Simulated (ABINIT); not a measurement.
# SrTaNO2 (Pmm2): changed settings of a GW run in ABINIT, part 2 of 3

What do changed inputs do to GW on SrTaNO2 (Pmm2)?

ABINIT 10.8.3; PBEsol and many-body steps on it, plane waves. Known limits of the many-body steps: not at the basis limit; no spin-orbit coupling; coarse k mesh.

So far. Step 2 (Screening, 2×2×2 mesh, 42 bands, screening to 87.1 eV): Local fields lower ε∞ by 12 %. On a Γ-centred mesh this coarse the value itself is usually too large, while a short band sum pulls it down. Step 3 (Base): The gap on the mesh goes from 0.78 eV to 1.77 eV, a correction of +0.99 eV.

## Step 6: No symmetry in the self-energy

Level of this step: G0W0 on PBEsol, plane waves, norm-conserving pseudopotentials (ABINIT).

run.abi

```
acell 3*1.0 Angstrom
rprim 
  4.055456000000 0.000000000000 0.000000000000
  0.000000000000 4.097852000000 0.000000000000
  0.000000000000 0.000000000000 4.075672000000
ntypat 4
znucl 38 73 7 8
natom 5
typat 1 2 3 4 4
xred 
  0.000000000000 0.000000000000 0.004458000000
  0.500000000000 0.500000000000 0.511321000000
  0.500000000000 0.000000000000 0.481143000000
  0.000000000000 0.500000000000 0.504843000000
  0.500000000000 0.500000000000 0.998236000000
pp_dirpath "pseudos"
pseudos "Sr.upf, Ta.upf, N.upf, O.upf"
ecut 36
ngkpt 2 2 2
nshiftk 1
shiftk 0 0 0
kptopt 1
chksymbreak 0
istwfk *1
occopt 1
irdwfk 1
optdriver 4
nband 42
gwcalctyp 0
ecutsigx 36
symsigma 0
nkptgw 2
kptgw 
  0.0000000000 0.0000000000 0.5000000000
  0.0000000000 0.0000000000 0.0000000000
bdgw 
  19 22
  19 22
ecuteps 3.2
irdscr 1
ppmodel 1
indata_prefix "in"
outdata_prefix "out"
tmpdata_prefix "tmp"
```

Command:

```sh
$ OMP_NUM_THREADS=1 mpirun -n 4 abinit run.abi > log
```

Output:

```text
.Version 10.8.3 of ABINIT. v10.8.2 released Aug 2026.

 Symmetries : space group Pm m 2 (# 25); Bravais oP (primitive ortho.)
[... echo of the input left out ...]
== DATASET  1 ==================================================================
-   mpi_nproc: 4, omp_nthreads: 1 (-1 if OMP is not activated)

--- !DatasetInfo
iteration_state: {dtset: 1, }
dimensions: {natom: 5, nkpt: 8, mband: 42, nsppol: 1, nspinor: 1, nspden: 1, mpw: 4732, }
cutoff_energies: {ecut:  36.0, pawecutdg:  -1.0, }
[...]
Band     E0 <VxcDFT>   SigX SigC(E0)      Z dSigC/dE  Sig(E)    E-E0       E
[...]
21   8.796 -14.369  -8.530  -3.624   0.815  -0.227 -12.564   1.806  10.601
       22   8.903 -14.292  -8.599  -3.464   0.816  -0.225 -12.472   1.820  10.723

== END DATASET(S) ==============================================================
================================================================================

 -outvars: echo values of variables after computation  --------
           etotal      0.0000000000E+00
            nband          42
             nkpt           8
          spgroup          25
 [... the other variables as echoed above ...]

 Calculation completed.
```

The job ended after 5.1 s (4 MPI ranks of Arm Neoverse V1, shared host; peak memory 0.19 GiB; 20 s of CPU time).

This step gave:

| Item | Value |
| --- | --- |
| G0W0 gap on the points computed | 1.769 eV |
| starting gap on the mesh | 0.7755 eV |
| k of the valence top | 0, 0, 0.5 |
| k of the conduction bottom | 0, 0, 0 |
| least direct G0W0 gap on the computed points | 1.881 eV |

Against G0W0 in ABINIT (2×2×2 mesh, 42 bands, screening to 87.1 eV, Godby-Needs plasmon pole), the gap moves by +0.000 eV.

## Step 7: Fewer bands in the self-energy

run.abi: that of step 6 with these lines changed.

```diff
@@ -27,6 +27,6 @@
 optdriver 4
-nband 42
+nband 26
 gwcalctyp 0
 ecutsigx 36
-symsigma 0
+symsigma 1
 nkptgw 2
```

Output:

```text
.Version 10.8.3 of ABINIT. v10.8.2 released Aug 2026.

 Symmetries : space group Pm m 2 (# 25); Bravais oP (primitive ortho.)
[... echo of the input left out ...]
== DATASET  1 ==================================================================
-   mpi_nproc: 4, omp_nthreads: 1 (-1 if OMP is not activated)

--- !DatasetInfo
iteration_state: {dtset: 1, }
dimensions: {natom: 5, nkpt: 8, mband: 26, nsppol: 1, nspinor: 1, nspden: 1, mpw: 4732, }
cutoff_energies: {ecut:  36.0, pawecutdg:  -1.0, }
electrons: {nelect:   4.00000000E+01, charge:   0.00000000E+00, occopt:   1.00000000E+00, tsmear:   1.00000000E-02, }

 SIGMA: Calculation of the GW corrections

 Based on a program developped by R.W. Godby, V. Olevano, G. Onida, and L. Reining.
 Incorporated in ABINIT by V. Olevano, G.-M. Rignanese, and M. Torrent.
.Using double precision arithmetic ; gwpc =  8

[... cell and pseudopotentials left out ...]
--------------------------------------------------------------------------------

 ==== K-mesh for the wavefunctions ====
 Number of points in the irreducible wedge :     8
[... list of points left out ...]
 Together with  4 symmetry operations and time-reversal symmetry
 yields     8 points in the full Brillouin Zone.

 ==== Q-mesh for screening function ====
 Number of points in the irreducible wedge :     8
[... list of points left out ...]
 Together with  4 symmetry operations and time-reversal symmetry
 yields     8 points in the full Brillouin Zone.

 vcoul_init : cutoff-mode = AUXILIARY_FUNCTION
 q-points for optical limit:   1
     1)      0.000010    0.000020    0.000030
 setmesh: FFT mesh size selected  =    45x   45x   45
          total number of points  =        91125

 Number of electrons calculated from density =   40.0000; Expected =   40.0000
[...]
number of omega for Sigma on real axis              0
 max omega for Sigma on real axis  [eV]           0.00
 zcut for avoiding poles [eV]                     0.10

 EPSILON^-1 parameters (SCR file):
 dimension of the eps^-1 matrix on file            123
 dimension of the eps^-1 matrix used               123
 number of plane-waves for wavefunctions          4729
 number of bands                                    42
 number of q-points in IBZ                           8
 number of frequencies                               2
 number of real frequencies                          1
 number of imag frequencies                          1

 matrix elements of self-energy operator (all in [eV])

 Perturbative Calculation

--- !SelfEnergy_ee
iteration_state: {dtset: 1, }
kpoint     : [   0.000,    0.000,    0.500, ]
spin       : 1
KS_gap     :    1.184
QP_gap     :    1.998
Delta_QP_KS:    0.814
data: !SigmaeeData |
     Band     E0 <VxcDFT>   SigX SigC(E0)      Z dSigC/dE  Sig(E)    E-E0       E
       19   7.283 -16.029 -19.483   5.211   0.787  -0.270 -14.645   1.384   8.667
       20   8.020 -18.059 -21.819   5.656   0.786  -0.272 -16.569   1.490   9.510
       21   9.204 -14.743  -8.880  -3.062   0.823  -0.216 -12.438   2.305  11.508
[...]
--- !SelfEnergy_ee
iteration_state: {dtset: 1, }
kpoint     : [   0.000,    0.000,    0.000, ]
spin       : 1
KS_gap     :    0.955
QP_gap     :    1.737
Delta_QP_KS:    0.782
data: !SigmaeeData |
     Band     E0 <VxcDFT>   SigX SigC(E0)      Z dSigC/dE  Sig(E)    E-E0       E
[...]
21   8.796 -14.369  -8.530  -3.074   0.826  -0.210 -12.084   2.285  11.081
       22   8.903 -14.292  -8.599  -2.945   0.827  -0.209 -12.020   2.272  11.175

== END DATASET(S) ==============================================================
================================================================================

 -outvars: echo values of variables after computation  --------
           etotal      0.0000000000E+00
            nband          26
             nkpt           8
          spgroup          25
 [... the other variables as echoed above ...]

 Calculation completed.
```

Wall time 4.8 s (4 MPI ranks); peak memory 0.19 GiB.

This step gave:

| Quantity | Value |
| --- | --- |
| G0W0 gap on the points computed | 1.571 eV |
| starting gap on the mesh | 0.7755 eV |
| k of the valence top | 0, 0, 0.5 |
| k of the conduction bottom | 0, 0, 0 |
| Z at the valence top | 0.786 |
| Z at the conduction bottom | 0.826 |
| least direct G0W0 gap on the computed points | 1.737 eV |

## Step 8: Scissors in G

run.abi: that of step 7 with these lines changed.

```diff
@@ -27,3 +27,3 @@
 optdriver 4
-nband 26
+nband 42
 gwcalctyp 0
@@ -41,2 +41,3 @@
 ppmodel 1
+mbpt_sciss 1.0 eV
 indata_prefix "in"
```

Output:

```text
.Version 10.8.3 of ABINIT. v10.8.2 released Aug 2026.

 Symmetries : space group Pm m 2 (# 25); Bravais oP (primitive ortho.)
[... echo of the input left out ...]
== DATASET  1 ==================================================================
-   mpi_nproc: 4, omp_nthreads: 1 (-1 if OMP is not activated)

--- !DatasetInfo
iteration_state: {dtset: 1, }
dimensions: {natom: 5, nkpt: 8, mband: 42, nsppol: 1, nspinor: 1, nspden: 1, mpw: 4732, }
cutoff_energies: {ecut:  36.0, pawecutdg:  -1.0, }
electrons: {nelect:   4.00000000E+01, charge:   0.00000000E+00, occopt:   1.00000000E+00, tsmear:   1.00000000E-02, }

 SIGMA: Calculation of the GW corrections

 Based on a program developped by R.W. Godby, V. Olevano, G. Onida, and L. Reining.
 Incorporated in ABINIT by V. Olevano, G.-M. Rignanese, and M. Torrent.
.Using double precision arithmetic ; gwpc =  8

[... cell and pseudopotentials left out ...]
--------------------------------------------------------------------------------

 ==== K-mesh for the wavefunctions ====
 Number of points in the irreducible wedge :     8
[... list of points left out ...]
 Together with  4 symmetry operations and time-reversal symmetry
 yields     8 points in the full Brillouin Zone.

 ==== Q-mesh for screening function ====
 Number of points in the irreducible wedge :     8
[... list of points left out ...]
 Together with  4 symmetry operations and time-reversal symmetry
 yields     8 points in the full Brillouin Zone.

 vcoul_init : cutoff-mode = AUXILIARY_FUNCTION
 q-points for optical limit:   1
     1)      0.000010    0.000020    0.000030
 setmesh: FFT mesh size selected  =    45x   45x   45
          total number of points  =        91125

 Number of electrons calculated from density =   40.0000; Expected =   40.0000
[...]
max omega for Sigma on real axis  [eV]           0.00
 zcut for avoiding poles [eV]                     0.10
 scissor energy [eV]                              1.00

 EPSILON^-1 parameters (SCR file):
 dimension of the eps^-1 matrix on file            123
 dimension of the eps^-1 matrix used               123
 number of plane-waves for wavefunctions          4729
 number of bands                                    42
 number of q-points in IBZ                           8
 number of frequencies                               2
 number of real frequencies                          1
 number of imag frequencies                          1

 matrix elements of self-energy operator (all in [eV])

 Perturbative Calculation

--- !SelfEnergy_ee
iteration_state: {dtset: 1, }
kpoint     : [   0.000,    0.000,    0.500, ]
spin       : 1
KS_gap     :    1.184
QP_gap     :    2.375
Delta_QP_KS:    1.191
data: !SigmaeeData |
     Band     E0 <VxcDFT>   SigX SigC(E0)      Z dSigC/dE  Sig(E)    E-E0       E
       19   7.283 -16.029 -19.483   4.445   0.775  -0.291 -15.261   0.768   8.051
       20   8.020 -18.059 -21.819   4.850   0.773  -0.293 -17.216   0.843   8.863
       21   9.204 -14.743  -8.880  -3.593   0.814  -0.228 -12.709   2.034  11.238
[...]
--- !SelfEnergy_ee
iteration_state: {dtset: 1, }
kpoint     : [   0.000,    0.000,    0.000, ]
spin       : 1
KS_gap     :    0.955
QP_gap     :    2.009
Delta_QP_KS:    1.054
data: !SigmaeeData |
     Band     E0 <VxcDFT>   SigX SigC(E0)      Z dSigC/dE  Sig(E)    E-E0       E
[...]
21   8.796 -14.369  -8.530  -3.654   0.817  -0.225 -12.401   1.968  10.764
       22   8.903 -14.292  -8.599  -3.496   0.818  -0.222 -12.313   1.979  10.882

== END DATASET(S) ==============================================================
================================================================================

 -outvars: echo values of variables after computation  --------
           etotal      0.0000000000E+00
            nband          42
             nkpt           8
          spgroup          25
 [... the other variables as echoed above ...]

 Calculation completed.
```

Run time: 5 s. Hardware: 4 MPI ranks; peak memory 0.19 GiB; 20 s of CPU time.

This step gave:

- G0W0 gap on the points computed: 1.901 eV
- starting gap on the mesh: 0.7755 eV
- k of the valence top: 0, 0, 0.5
- k of the conduction bottom: 0, 0, 0
- Z at the valence top: 0.773
- Z at the conduction bottom: 0.817
- least direct G0W0 gap on the computed points: 2.009 eV

## Step 9: Exchange cutoff of one hartree

run.abi: that of step 8 with these lines changed.

```diff
@@ -29,3 +29,3 @@
 gwcalctyp 0
-ecutsigx 36
+ecutsigx 1
 symsigma 1
@@ -41,3 +41,2 @@
 ppmodel 1
-mbpt_sciss 1.0 eV
 indata_prefix "in"
```

Output:

```text
.Version 10.8.3 of ABINIT. v10.8.2 released Aug 2026.

 Symmetries : space group Pm m 2 (# 25); Bravais oP (primitive ortho.)
[... echo of the input left out ...]
== DATASET  1 ==================================================================
-   mpi_nproc: 4, omp_nthreads: 1 (-1 if OMP is not activated)

--- !DatasetInfo
iteration_state: {dtset: 1, }
dimensions: {natom: 5, nkpt: 8, mband: 42, nsppol: 1, nspinor: 1, nspden: 1, mpw: 4732, }
cutoff_energies: {ecut:  36.0, pawecutdg:  -1.0, }
electrons: {nelect:   4.00000000E+01, charge:   0.00000000E+00, occopt:   1.00000000E+00, tsmear:   1.00000000E-02, }

 SIGMA: Calculation of the GW corrections

 Based on a program developped by R.W. Godby, V. Olevano, G. Onida, and L. Reining.
 Incorporated in ABINIT by V. Olevano, G.-M. Rignanese, and M. Torrent.
.Using double precision arithmetic ; gwpc =  8

[... cell and pseudopotentials left out ...]
--------------------------------------------------------------------------------

 ==== K-mesh for the wavefunctions ====
 Number of points in the irreducible wedge :     8
[... list of points left out ...]
 Together with  4 symmetry operations and time-reversal symmetry
 yields     8 points in the full Brillouin Zone.

 ==== Q-mesh for screening function ====
 Number of points in the irreducible wedge :     8
[... list of points left out ...]
 Together with  4 symmetry operations and time-reversal symmetry
 yields     8 points in the full Brillouin Zone.

 vcoul_init : cutoff-mode = AUXILIARY_FUNCTION
 q-points for optical limit:   1
     1)      0.000010    0.000020    0.000030
 setmesh: FFT mesh size selected  =    25x   25x   25
          total number of points  =        15625

 Number of electrons calculated from density =   40.0000; Expected =   40.0000
[...]
number of omega for Sigma on real axis              0
 max omega for Sigma on real axis  [eV]           0.00
 zcut for avoiding poles [eV]                     0.10

 EPSILON^-1 parameters (SCR file):
 dimension of the eps^-1 matrix on file            123
 dimension of the eps^-1 matrix used                27
 number of plane-waves for wavefunctions          4729
 number of bands                                    42
 number of q-points in IBZ                           8
 number of frequencies                               2
 number of real frequencies                          1
 number of imag frequencies                          1

 matrix elements of self-energy operator (all in [eV])

 Perturbative Calculation

--- !SelfEnergy_ee
iteration_state: {dtset: 1, }
kpoint     : [   0.000,    0.000,    0.500, ]
spin       : 1
KS_gap     :    1.184
QP_gap     :    1.124
Delta_QP_KS:   -0.060
data: !SigmaeeData |
     Band     E0 <VxcDFT>   SigX SigC(E0)      Z dSigC/dE  Sig(E)    E-E0       E
       19   7.283 -16.029 -14.746   3.957   0.802  -0.247 -11.828   4.202  11.484
       20   8.020 -18.059 -15.687   4.318   0.803  -0.246 -12.690   5.369  13.389
       21   9.204 -14.743  -4.657  -3.610   0.820  -0.220  -9.434   5.309  14.513
[...]
--- !SelfEnergy_ee
iteration_state: {dtset: 1, }
kpoint     : [   0.000,    0.000,    0.000, ]
spin       : 1
KS_gap     :    0.955
QP_gap     :    0.899
Delta_QP_KS:   -0.056
data: !SigmaeeData |
     Band     E0 <VxcDFT>   SigX SigC(E0)      Z dSigC/dE  Sig(E)    E-E0       E
[...]
21   8.796 -14.369  -4.495  -3.716   0.822  -0.217  -9.309   5.060  13.856
       22   8.903 -14.292  -4.646  -3.526   0.823  -0.215  -9.256   5.037  13.940

== END DATASET(S) ==============================================================
================================================================================

 -outvars: echo values of variables after computation  --------
           etotal      0.0000000000E+00
            nband          42
             nkpt           8
          spgroup          25
 [... the other variables as echoed above ...]

 Calculation completed.
```

It took 4.1 s on 4 MPI ranks; peak memory 0.19 GiB; 16 s of CPU time.

The run ended normally, though the input holds a fault or crude settings.

The fault put into this input: exchange cutoff of one hartree. It printed a gap of 0.47 eV, an artefact of the input.

(Continued in part 3 of 3.)

[Paths, hosts, dates, memory and timing lines, banners, echoed tables and standing remarks are left out of the program output.]

[Logs are printed without paths, hosts, clocks, repeated set-up lines and the standing remarks that a program may print on its own settings, such as how far it seeks lower states.]

[Runs of the session that timed out or met a known fault of the program may be left out.]

[Hosts, paths, dates, database ids (printed as entryN), source tags and the programs' standing remarks are cut or masked in the printed files.]

[G0W0 gaps are taken among the corrected bands and points alone; a level outside them can change the order at an edge.]

[Where the unnamed code stands beside ABINIT at settings called matched, ABINIT's density can come from a denser mesh and the files from another edition; pairs whose starting gaps differed by over 0.03 eV were left out, so agreement reads better than it is.]
